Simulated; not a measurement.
## B_Si (+1) in a 54-atom cell of SiC (F-43m)

One charge state (+1) of a substitutional impurity in SiC (F-43m), run in a cell of 54 host atoms with 1 Si taken out and 1 B put in.

Calculated with an electronic-structure code; plane-wave PAW DFT, r2SCAN; relaxation and single points of a defect supercell at fixed charge in a uniform background.

### Step 1. Starting point

The cell holds 54 atoms: 26 Si, 27 C and 1 B. Its edges and angles: a = 9.242 Å, b = 9.242 Å, c = 9.242 Å, α = 60.0°, β = 60.0°, γ = 60.0°. It derives from SiC (space group F-43m). Nearest the centre at fractional (0.333, 0.667, 0.667): B35 at 0.00 Å, C30 at 1.89 Å, C34 at 1.89 Å, C36 at 1.89 Å, C18 at 1.89 Å, Si25 at 3.08 Å, Si23 at 3.08 Å, Si13 at 3.08 Å. The cell carries charge +1.

Coordinates:

```xyz
54
Lattice="0.0000 6.5349 6.5349 6.5349 0.0000 6.5349 6.5349 6.5349 0.0000" Properties=species:S:1:pos:R:3 pbc="T T T"
Si    0.0000    0.0000    0.0000
C     1.0891    1.0891    1.0891
Si    2.1783    2.1783    0.0000
C     3.2674    3.2674    1.0891
Si    4.3566    4.3566    0.0000
C     5.4457    5.4457    1.0891
Si    2.1783    0.0000    2.1783
C     3.2674    1.0891    3.2674
Si    4.3566    2.1783    2.1783
C     5.4457    3.2674    3.2674
Si    6.5349    4.3566    2.1783
C     7.6240    5.4457    3.2674
Si    4.3566    0.0000    4.3566
C     5.4457    1.0891    5.4457
Si    6.5349    2.1783    4.3566
C     7.6240    3.2674    5.4457
Si    8.7132    4.3566    4.3566
C     9.8023    5.4457    5.4457
Si    0.0000    2.1783    2.1783
C     1.0891    3.2674    3.2674
Si    2.1783    4.3566    2.1783
C     3.2674    5.4457    3.2674
Si    4.3566    6.5349    2.1783
C     5.4457    7.6240    3.2674
Si    2.1783    2.1783    4.3566
C     3.2674    3.2674    5.4457
Si    4.3566    4.3566    4.3566
C     5.4457    5.4457    5.4457
Si    6.5349    6.5349    4.3566
C     7.6240    7.6240    5.4457
Si    4.3566    2.1783    6.5349
C     5.4457    3.2674    7.6240
Si    6.5349    4.3566    6.5349
C     7.6240    5.4457    7.6240
B     8.7132    6.5349    6.5349
C     9.8023    7.6240    7.6240
Si    0.0000    4.3566    4.3566
C     1.0891    5.4457    5.4457
Si    2.1783    6.5349    4.3566
C     3.2674    7.6240    5.4457
Si    4.3566    8.7132    4.3566
C     5.4457    9.8023    5.4457
Si    2.1783    4.3566    6.5349
C     3.2674    5.4457    7.6240
Si    4.3566    6.5349    6.5349
C     5.4457    7.6240    7.6240
Si    6.5349    8.7132    6.5349
C     7.6240    9.8023    7.6240
Si    4.3566    4.3566    8.7132
C     5.4457    5.4457    9.8023
Si    6.5349    6.5349    8.7132
C     7.6240    7.6240    9.8023
Si    8.7132    8.7132    8.7132
C     9.8023    9.8023    9.8023
```

The host's dielectric constants go in as inputs: 7.06 for the electrons alone, 10.43 with the ions, computed on the host (DFPT, PBEsol, on the r2SCAN cell), and a cell off the functional's own equilibrium shifts the ionic part.

The cell's shortest repeat is 9.2 Å.

Spin is on, and the cell's moment is fixed at 2 μB.

### Step 2. Relaxing the atoms, r2SCAN

Random displacements of about 0.05 Å break the site symmetry at the start, so that the relaxation can reach a distorted minimum if there is one. Forces are taken on a 2×2×2 shifted mesh. The cell holds 1 electron fewer than the neutral one, with a uniform background that keeps it neutral on the whole. The moment is locked at 2 μB to get this spin state; other moments, where tried, are runs of their own.

Contents of qp1_M2.relax/input.yaml:

```yaml
crystal:
  lattice:
    - [0.0, 2.17829624, 2.17829624]
    - [2.17829624, 0.0, 2.17829624]
    - [2.17829624, 2.17829624, 0.0]
  atoms:
    - { symbol: Si, position: [0.0, 0.0, 0.0] }
    - { symbol: C, position: [0.25, 0.25, 0.25] }
  supercell: [3, 3, 3]
  defects: [{ substitution: { at: 34, symbol: B } }]
total_charge: 1
basis:
  ecutwfc: 500
  xc_grid: 2
hamiltonian:
  xc: r2scan
  pseudopotentials: { kind: paw, paw: { folder: soft_1 } }
kpoints:
  mp_grid: { grid: [2, 2, 2], shift: [0.5, 0.5, 0.5] }
magnetization:
  spin_polarized: true
  initial_magnetization: 2
  spin_locking: { lock_magnetization: hard }
scf:
  occupations: { method: fixed }
  max_iter: 60
output:
  forces: true
  charged_corrections: { epsilon: 7.06, static_epsilon: 10.43 }
relax:
  f_tol: 0.02
  max_steps: 80
  random_displacement: { amplitude: 0.05, seed: 4578 }
checkpoint:
  write: "../qp1_M2.relax.run"
  compress: false
  write_wavefunctions: true
  write_every: 100000
```

On the command line:

```sh
dft run input.yaml --threads 4 --pin off --max-ram 7536MiB --backend cpu --events-out ev --progress --plain --runs-dir out
```

Numbers of over 12 decimals in the logs are rounded to 6 here.

The log of the run:

```text
[... repeated set-up lines and file paths are left out, and long positions are rounded to six places ...]
Warning: This run holds its total moment fixed (magnetization.spin_locking.lock_magnetization: hard) and mixes its density by anderson or broyden (scf.mixing.algorithm, typed or taken by auto). [...]
Engine: dft, aarch64-unknown-linux-gnu
Pseudopotentials: kind: paw
Pseudopotential: Si, paw, valence charge 4, recommended cutoff 500 eV (meta_gga), soft_1/Si.paw
Pseudopotential: C, paw, valence charge 4, recommended cutoff 500 eV (meta_gga), soft_1/C.paw
Pseudopotential: B, paw, valence charge 3, recommended cutoff 500 eV (meta_gga), soft_1/B.paw
Functional definition: r2SCAN
  parameter k0 = 0.174
  parameter k1 = 0.065
  parameter a1 = 4.9479
  exchange = r2scan_x(k0 = k0, k1 = k1, a1 = a1)
  correlation = r2scan_c
Crystal: 54 atoms, lattice volume = 558.142 Å³
Basis set: ecut = 500 eV, 14163 PW (Γ), exchange–correlation on 144×144×144 points (8 copies of the dense FFT grid, shifted against one another)
Bands: 162, of which v1, the nominal top of the filled ones, is band 107 counted from 1 (106 counted from 0)
Symmetry: 1 space group operations
k-points: 4 of 8 (time reversal used)
Non-local potential: Si, projectors of the file, l = 0: 2, l = 1: 2, l = 2: 1
Non-local potential: C, projectors of the file, l = 0: 2, l = 1: 2, l = 2: 1
Non-local potential: B, projectors of the file, l = 0: 2, l = 1: 2, l = 2: 1
PAW form: soft (Blöchl's): semilocal exchange-correlation on the pseudo side does not see the compensation charge
PAW frozen core: Si, regenerated for the run's functional (the file was generated under x = pbe(κ = 0.804, μ = 0.219515), c = pbe(β = 0.066725))
PAW frozen core: C, regenerated for the run's functional (the file was generated under x = pbe(κ = 0.804, μ = 0.219515), c = pbe(β = 0.066725))
PAW frozen core: B, regenerated for the run's functional (the file was generated under x = pbe(κ = 0.804, μ = 0.219515), c = pbe(β = 0.066725))
PAW one-centre angular grid: Si, 302 points (default); XC on 160 Gauss nodes
PAW one-centre angular grid: C, 302 points (default); XC on 219 of its mesh's 2255 points in the sphere
PAW one-centre angular grid: B, 302 points (default); XC on 223 of its mesh's 2233 points in the sphere
Initial density: superposition of atomic densities (chi_scale 0.1, normalization cell)
Starting moments: Σ|m| = 2 μB on 54 of 54 sites
Initial wavefunctions: pseudopotential atomic-orbital guess
Functional: x = r2scan, c = r2scan; τ floored in thin density (d = 2e-4 eV/Å³)
SCF iter   1: F=—  HF=-23623.163652 eV  |F-HF|=—  |Δ(HF+E_count)|=         —  Δρ=7.26e-2 (↑7.26e-2 ↓7.00e-2)  dr2=1.40e2  dr2_τ=3.60e0  dr2_m=6.85e-2  M=2.000 μB ∫|m|=2.001 μB  β_m=1.20  ethr=3.10e-3  ⟨swp⟩=5.0  Hψ=4524  notcnv=0  defer=408
preconditioner: auto → Resta (q_TF=auto, 2.325 Å⁻¹)  ε∞=3.9  [insulator: Δε(μ)=0.149 eV  Ē_g=13.494 eV  n_scr=112 (ndim 8)  ℏωp=23.0 eV  f_vac=0.000  ε∞_Penn≈3.9]
spin=Collinear: Resta preconditioning applied to the charge; magnetization (m = ρ↑ − ρ↓) channel mixes plain (no charge-response kernel on spin).
SCF iter   2: F=—  HF=-23595.466681 eV  |F-HF|=—  |Δ(HF+E_count)|=    2.77e1  Δρ=4.19e-2 (↑4.19e-2 ↓4.12e-2)  dr2=4.60e1  dr2_τ=1.90e-1  dr2_m=2.23e-3  M=2.000 μB ∫|m|=2.178 μB  β_m=1.20  ethr=3.10e-3  ⟨swp⟩=3.0  Hψ=2257  notcnv=0  defer=420  κ⁻¹=1.0e0(r=1)
SCF iter   3: F=—  HF=-23586.918116 eV  |F-HF|=—  |Δ(HF+E_count)|=    8.55e0  Δρ=1.58e-2 (↑1.57e-2 ↓1.58e-2)  dr2=4.02e0  dr2_τ=1.79e-2  dr2_m=3.63e-3  M=2.000 μB ∫|m|=2.299 μB  β_m=1.20  ethr=3.10e-3  ⟨swp⟩=3.0  Hψ=1817  notcnv=0  defer=420  κ⁻¹=6.1e-2(r=2)
SCF iter   4: F=—  HF=-23587.267781 eV  |F-HF|=—  |Δ(HF+E_count)|=   3.50e-1  Δρ=1.05e-2 (↑1.05e-2 ↓1.04e-2)  dr2=1.43e0  dr2_τ=7.63e-3  dr2_m=4.65e-4  M=2.000 μB ∫|m|=2.247 μB  β_m=1.20  ethr=1.88e-3  ⟨swp⟩=2.5  Hψ=1775  notcnv=0  defer=418  κ⁻¹=4.9e-3(r=3)
SCF iter   5: F=—  HF=-23587.504962 eV  |F-HF|=—  |Δ(HF+E_count)|=   2.37e-1  Δρ=2.49e-3 (↑1.99e-3 ↓2.49e-3)  dr2=1.32e-1  dr2_τ=7.22e-4  dr2_m=1.40e-3  M=2.000 μB ∫|m|=2.196 μB  β_m=1.20  ethr=6.66e-4  ⟨swp⟩=3.0  Hψ=1638  notcnv=0  defer=420  κ⁻¹=2.0e-4(r=4)
SCF iter   6: F=—  HF=-23587.508295 eV  |F-HF|=—  |Δ(HF+E_count)|=   3.33e-3  Δρ=1.01e-3 (↑9.69e-4 ↓1.01e-3)  dr2=1.54e-2  dr2_τ=4.21e-4  dr2_m=1.19e-3  M=2.000 μB ∫|m|=2.203 μB  β_m=1.20  ethr=6.19e-5  ⟨swp⟩=2.9  Hψ=1588  notcnv=0  defer=424  κ⁻¹=1.1e-4(r=5)
SCF iter   7: F=—  HF=-23587.513936 eV  |F-HF|=—  |Δ(HF+E_count)|=   5.64e-3  Δρ=5.66e-4 (↑5.10e-4 ↓5.66e-4)  dr2=4.09e-3  dr2_τ=3.90e-5  dr2_m=7.24e-5  M=2.000 μB ∫|m|=2.200 μB  β_m=1.20  ethr=7.18e-6  ⟨swp⟩=2.2  Hψ=1682  notcnv=0  defer=424  κ⁻¹=2.4e-5(r=6)
SCF iter   8: F=—  HF=-23587.514436 eV  |F-HF|=—  |Δ(HF+E_count)|=   5.00e-4  Δρ=2.90e-4 (↑2.82e-4 ↓2.90e-4)  dr2=1.10e-3  dr2_τ=7.09e-6  dr2_m=8.98e-6  M=2.000 μB ∫|m|=2.203 μB  β_m=1.20  ethr=1.91e-6  ⟨swp⟩=2.2  Hψ=2071  notcnv=0  defer=424  κ⁻¹=7.7e-6(r=7)
SCF iter   9: F=—  HF=-23587.514851 eV  |F-HF|=—  |Δ(HF+E_count)|=   4.15e-4  Δρ=1.06e-4 (↑1.01e-4 ↓1.06e-4)  dr2=1.56e-4  dr2_τ=1.03e-6  dr2_m=2.21e-6  M=2.000 μB ∫|m|=2.205 μB  β_m=1.20  ethr=5.16e-7  ⟨swp⟩=2.6  Hψ=1855  notcnv=0  defer=424  κ⁻¹=8.7e-7(r=8)
SCF iter  10: F=—  HF=-23587.514923 eV  |F-HF|=—  |Δ(HF+E_count)|=   7.16e-5  Δρ=3.12e-5 (↑3.01e-5 ↓3.12e-5)  dr2=1.69e-5  dr2_τ=2.33e-7  dr2_m=5.61e-7  M=2.000 μB ∫|m|=2.202 μB  β_m=1.20  ethr=7.31e-8  ⟨swp⟩=2.5  Hψ=1831  notcnv=0  defer=424  κ⁻¹=9.1e-7(r=8)
SCF iter  11: F=—  HF=-23587.514926 eV  |F-HF|=—  |Δ(HF+E_count)|=   3.50e-6  Δρ=1.53e-5 (↑1.36e-5 ↓1.53e-5)  dr2=3.75e-6  dr2_τ=3.56e-8  dr2_m=1.12e-7  M=2.000 μB ∫|m|=2.202 μB  β_m=1.20  ethr=4.67e-9  ⟨swp⟩=4.0  Hψ=3397  notcnv=0  κ⁻¹=1.2e-6(r=8)
SCF iter  12: F=-23587.514926 eV  HF=-23587.514926 eV  |F-HF|=1.29e-7  |Δ(HF+E_count)|=   3.95e-7  Δρ=8.14e-6 (↑8.14e-6 ↓7.92e-6)  dr2=9.85e-7  dr2_τ=6.78e-9  dr2_m=8.37e-9  M=2.000 μB ∫|m|=2.203 μB  ethr=1.75e-9  ⟨swp⟩=3.0  Hψ=2916  notcnv=0
SCF 1 converged in 12 iterations: F = -23587.514926 eV  dr2 = 9.85e-7
  greatest PAW one-centre occupation: 0.666 electrons in one spin orbital (limit 2), on the C atom at site 23 (counted from 0), in its partial waves of l = 0
relax step   1: F+E_penalty+E_count = -23587.51492582 eV  Δ(F+E_penalty+E_count) = +0.000e0 eV  max|allowed force component| = 2.848e0 eV/Å  Δτ_max = 0.0000 Å  (12 SCF iters, dr2 threshold 1.00e-5 eV, accepted)
[... the SCF cycles and remarks between the steps are left out from here to the last step ...]
[...]
SCF iter   3: F=—  HF=-23589.555049 eV  |F-HF|=—  |Δ(HF+E_count)|=   5.60e-5  Δρ=4.69e-5 (↑4.69e-5 ↓4.01e-5)  dr2=3.62e-5  dr2_τ=1.03e-7  dr2_m=2.03e-7  M=2.000 μB ∫|m|=2.217 μB  β_m=1.20  ethr=9.31e-8  ⟨swp⟩=2.0  Hψ=1598  notcnv=0  defer=384  κ⁻¹=2.1e-1(r=2)
SCF iter   4: F=—  HF=-23589.554825 eV  |F-HF|=—  |Δ(HF+E_count)|=   2.24e-4  Δρ=1.55e-5 (↑1.55e-5 ↓1.50e-5)  dr2=4.60e-6  dr2_τ=2.01e-8  dr2_m=5.32e-8  M=2.000 μB ∫|m|=2.217 μB  β_m=1.20  ethr=1.69e-8  ⟨swp⟩=2.0  Hψ=1618  notcnv=0  defer=384  κ⁻¹=1.6e-2(r=3)
SCF iter   5: F=—  HF=-23589.554825 eV  |F-HF|=—  |Δ(HF+E_count)|=   1.73e-7  Δρ=6.39e-6 (↑5.28e-6 ↓6.39e-6)  dr2=4.27e-7  dr2_τ=3.99e-9  dr2_m=2.02e-8  M=2.000 μB ∫|m|=2.217 μB  β_m=1.20  ethr=2.15e-9  ⟨swp⟩=2.0  Hψ=1682  notcnv=0  defer=384  κ⁻¹=1.3e-3(r=4)
SCF iter   6: F=—  HF=-23589.554825 eV  |F-HF|=—  |Δ(HF+E_count)|=   1.35e-7  Δρ=3.52e-6 (↑3.52e-6 ↓3.51e-6)  dr2=1.63e-7  dr2_τ=7.43e-10  dr2_m=3.35e-10  M=2.000 μB ∫|m|=2.217 μB  β_m=1.20  ethr=4.67e-11  ⟨swp⟩=4.0  Hψ=3704  notcnv=0  κ⁻¹=3.1e-4(r=5)
SCF iter   7: F=—  HF=-23589.554825 eV  |F-HF|=—  |Δ(HF+E_count)|=   5.17e-8  Δρ=1.25e-6 (↑1.25e-6 ↓1.25e-6)  dr2=2.20e-8  dr2_τ=1.62e-10  dr2_m=4.94e-10  M=2.000 μB ∫|m|=2.217 μB  β_m=1.20  ethr=4.67e-11  ⟨swp⟩=4.0  Hψ=3335  notcnv=0  κ⁻¹=5.6e-5(r=6)
SCF iter   8: F=-23589.554825 eV  HF=-23589.554825 eV  |F-HF|=1.00e-9  |Δ(HF+E_count)|=   8.46e-9  Δρ=5.60e-7 (↑5.53e-7 ↓5.60e-7)  dr2=5.53e-9  dr2_τ=2.72e-11  dr2_m=4.93e-11  M=2.000 μB ∫|m|=2.217 μB  ethr=1.03e-11  ⟨swp⟩=3.0  Hψ=2770  notcnv=0
SCF 6 converged in 8 iterations: F = -23589.554825 eV  dr2 = 5.53e-9
relax step   6: F+E_penalty+E_count = -23589.55482485 eV  Δ(F+E_penalty+E_count) = -2.616e-4 eV  max|allowed force component| = 5.385e-3 eV/Å  Δτ_max = 0.0055 Å  (8 SCF iters, accepted)
NSCF: frozen V_eff on 4 k-points
the band table was solved once a step of the walk had ended and its energy, with any forces and stress, was formed, with the checks that follow a solve (7735 applications of the Hamiltonian). They found nothing against the state; [...]
iter 1 solved again at ethr=2.59e-12 eV; its pass at ethr=3.10e-3 eV (dr2=5.54e-9 eV) is discarded
SCF iter   1: F=—  HF=-23589.554825 eV  |F-HF|=—  |Δ(HF+E_count)|=         —  Δρ=5.61e-7 (↑5.53e-7 ↓5.61e-7)  dr2=5.54e-9  dr2_τ=2.73e-11  dr2_m=4.84e-11  M=2.000 μB ∫|m|=2.217 μB  β_m=1.20  ethr=2.59e-12  ⟨swp⟩=2.0  Hψ=4446  notcnv=0
SCF iter   2: F=-23589.554825 eV  HF=-23589.554825 eV  |F-HF|=9.39e-10  |Δ(HF+E_count)|=  7.82e-10  Δρ=4.05e-7 (↑4.02e-7 ↓4.05e-7)  dr2=2.87e-9  dr2_τ=1.05e-11  dr2_m=1.84e-12  M=2.000 μB ∫|m|=2.217 μB  ethr=2.59e-12  ⟨swp⟩=2.0  Hψ=2149  notcnv=0
SCF 7 converged in 2 iterations: F = -23589.554825 eV  dr2 = 2.87e-9
NSCF: frozen V_eff on 4 k-points
the band table was solved once a step of the walk had ended and its energy, with any forces and stress, was formed, with the checks that follow a solve (4819 applications of the Hamiltonian). They found nothing against the state; [...]
SCF converged after 2 iterations
Stability not checked: this state was not tested for a lower state beside it, because the mixer in use, unlike msr1, does not test its closes by its own steps (another_mixer; see scf.mixing.algorithm and scf.lower_state_search)
Magnetization: 2.0000 μB (108.0000 up, 106.0000 down)
Absolute magnetization: 2.2215 μB (∫|ρ↑−ρ↓|, with the PAW one-centre terms)
Spin contamination: 0.0030 ħ² per cell (⟨S²⟩ above its minimum at these occupations)
Per-site moments (μB) at R_I (Å): [(0.00101176, 0.777768), (0.027696, 0.777768), (0.00117758, 0.777627), [... 51 left out ...]
Free energy (F): -23589.554825 eV
Harris-Foulkes:  -23589.554825 eV  (|F-HF|=9.39e-10)
Internal energy: -23589.554825 eV  (E = F + TS)
E sigma→0 (E₀):  -23589.554825 eV
Fermi energy:    9.027712 (↑ 9.112720, ↓ 8.677161) eV
--- Per-component energies (eV) ---
  E_band       = 643.643853
  E_kinetic    = 3570.043014
  E_local      = -2565.726370  (includes V_loc(G=0)·N_el)
  E_nonlocal   = 1171.090198
  E_hartree    = 856.804348
  E_xc         = -2696.265620
  E_vxc        = -3141.192951  (∫ρ·V_xc dr)
  E_paw        = -16296.106525  (= ΣΔE_a)
  E_vpaw       = -250.891912  (= ΣTr[D̂ρ^β])
  E_aug_tail   = 0.000384  (compensation charges beyond the density's cutoff)
  E_vtau       = 146.712802  (kinetic-family band-sum trace: ∫τ·v_τ [+ j·A + Jᵃ·Aᵃ] dr)
  E_ewald      = -7626.719656
  E_core_change = -2.674598  (= ΣΔE_core)
  E_smearing   = -0.000000  (= −TS)
  E_closure    = -0.000000  (closes the sum)
  E_deformation_potential = 17.871328  (in the stress; not in F)
  Σ components = -23589.554825   (vs F -23589.554825, Δ=0.00e0)
--- Forces (eV/Å), atoms counted from 1 ---
  atom   1  Si     0.00116211     0.00073729     0.00180823
  atom   2  C     -0.00153308    -0.00045091    -0.00003808
  [... 2 atoms left out ...]
  atom   5  Si     0.00368376     0.00077102     0.00073771
  [... 7 atoms left out ...]
  atom  13  Si     0.00391270     0.00117450     0.00006666
  [... 4 atoms left out ...]
  atom  18  C     -0.00387098    -0.00147038     0.00044505
  [... 4 atoms left out ...]
  atom  23  Si    -0.00539034    -0.00099309    -0.00300969
  [... 6 atoms left out ...]
  atom  30  C      0.00051210    -0.00049614     0.00339978
  atom  31  Si    -0.00504153    -0.00255204    -0.00069289
  [... 2 atoms left out ...]
  atom  34  C      0.00138795     0.00073127    -0.00047470
  atom  35  B     -0.00194534    -0.00100773    -0.00260901
  atom  36  C      0.00478002     0.00380609     0.00468355
  [... 16 atoms left out ...]
  atom  53  Si     0.00176979    -0.00079427     0.00034253
  [... 1 atom left out ...]
  max |Σ_I F_I| component: 1.71e-3 eV/Å
--- Charged-cell corrections in eV (Makov–Payne, q = +1.000 e, ε = 10.430) ---
  F (periodic)     = -23589.554825  (uncorrected; the corrections below are reported, never added to it)
  E_corr1          = +0.242156  (monopole, q²α_M/2εL)
  F Makov-Payne    = -23589.312669  (F + E_corr1; no measured alignment; for a localised charge, not one spread in a band: unchecked)
  no potential alignment in this run, which stands beside a crystal: run the host's input off dft write-host-input, and read the two finished runs by dft place-levels (neither reads a slab, a wire or a sheet, whose cell leaves a vacuum)
--- Band table (eV; the first three rows and the last of 8) ---
  k-point 0 ↑: bands = ["-6.8217", "-5.7340", "-5.0595", "-5.0594", [... 154 left out ...] "17.6930", "17.7367", "18.1527", "18.1528"]
  k-point 1 ↑: bands = ["-6.4558", "-6.0877", "-5.7252", "-5.3891", [... 154 left out ...] "17.7668", "17.8402", "17.8669", "17.9508"]
  [... further k-points left out ...]
--- Relaxed structure (6 steps of the walk, 6 accepted, 0 SCFs on fresh bases) ---
  F+E_penalty+E_count = -23589.55482485 eV   max|allowed force component| = 5.385e-3 eV/Å
  atoms:
    - { symbol: Si, position: [-9.062612348953705e-5, -0.000205, 0.000381] }
    - { symbol: C, position: [0.083261, 0.083064, 0.083632] }
    [... 2 atoms left out ...]
    - { symbol: Si, position: [0.003408, -0.003566, 0.666842] }
    [... 7 atoms left out ...]
    - { symbol: Si, position: [0.003411, 0.666259, -0.002978] }
    [... 4 atoms left out ...]
    - { symbol: C, position: [0.098903, 0.744652, 0.745251] }
    [... 4 atoms left out ...]
    - { symbol: Si, position: [0.333177, -0.003609, 0.666820] }
    [... 6 atoms left out ...]
    - { symbol: C, position: [0.411598, 0.431936, 0.745241] }
    - { symbol: Si, position: [0.333178, 0.666239, -0.003025] }
    [... 2 atoms left out ...]
    - { symbol: C, position: [0.411607, 0.744648, 0.432531] }
    - { symbol: B, position: [0.332694, 0.665753, 0.666311] }
    - { symbol: C, position: [0.411860, 0.744913, 0.745502] }
    [... 16 atoms left out ...]
    - { symbol: Si, position: [0.663321, 0.666223, 0.666811] }
    [... 1 atom left out ...]
```

It took 6 min on 4 threads of Arm Neoverse V1, shared host; peak memory 3.2 GiB.

The steps of the relaxation:

| step | energy less that of the first step (eV) | largest force component (eV/Å) |
| --- | --- | --- |
| 1 | 0.0000 | 2.8484 |
| 2 | -1.6148 | 1.0558 |
| 3 | -2.0359 | 0.0823 |
| 4 | -2.0391 | 0.0564 |
| 5 | -2.0396 | 0.0316 |
| 6 | -2.0399 | 0.0054 |

The atoms that moved most (Å, from the sites as typed, ahead of the random displacement, the mean shift of all atoms taken out):

| atom | dx | dy | dz | length |
| --- | --- | --- | --- | --- |
| C34 | 0.068 | 0.069 | -0.066 | 0.117 |
| C18 | -0.066 | 0.069 | 0.069 | 0.117 |
| C30 | 0.068 | -0.066 | 0.068 | 0.117 |
| C36 | -0.063 | -0.063 | -0.063 | 0.109 |
| Si53 | -0.002 | -0.023 | -0.023 | 0.033 |
| Si23 | -0.023 | -0.002 | -0.023 | 0.032 |
| Si31 | -0.023 | -0.023 | -0.002 | 0.032 |
| Si5 | -0.022 | 0.021 | 0.001 | 0.031 |

The largest force component ends at 0.0054 eV/Å, within the tolerance of 0.02 eV/Å. The energy fell by 2.04 eV, counted from the randomly displaced start.

Neighbours of B35 at the end:

| atom | distance (Å) |
| --- | --- |
| C34 | 1.764 |
| C18 | 1.764 |
| C30 | 1.764 |
| C36 | 1.792 |
| Si33 | 3.038 |
| Si29 | 3.038 |
| Si17 | 3.038 |
| Si5 | 3.050 |
| Si21 | 3.050 |
| Si13 | 3.050 |
| Si51 | 3.050 |
| Si25 | 3.050 |
| Si47 | 3.050 |
| Si53 | 3.060 |
| Si23 | 3.060 |
| Si31 | 3.060 |

(Part 1 of 2 ends here.)

[Logs are printed without paths, hosts, clocks, repeated set-up lines and the standing remarks that a program may print on its own settings, such as how far it seeks lower states.]

[Hosts, paths, dates, database ids (printed as entryN), source tags and the programs' standing remarks are cut or masked in the printed files.]

[A defect's name tells the site on which it was built; relaxed atoms can leave that site.]

[For some hosts the program warned that the k-mesh of the response run may be too coarse for force constants and the static dielectric constant; such warnings are not shown here.]
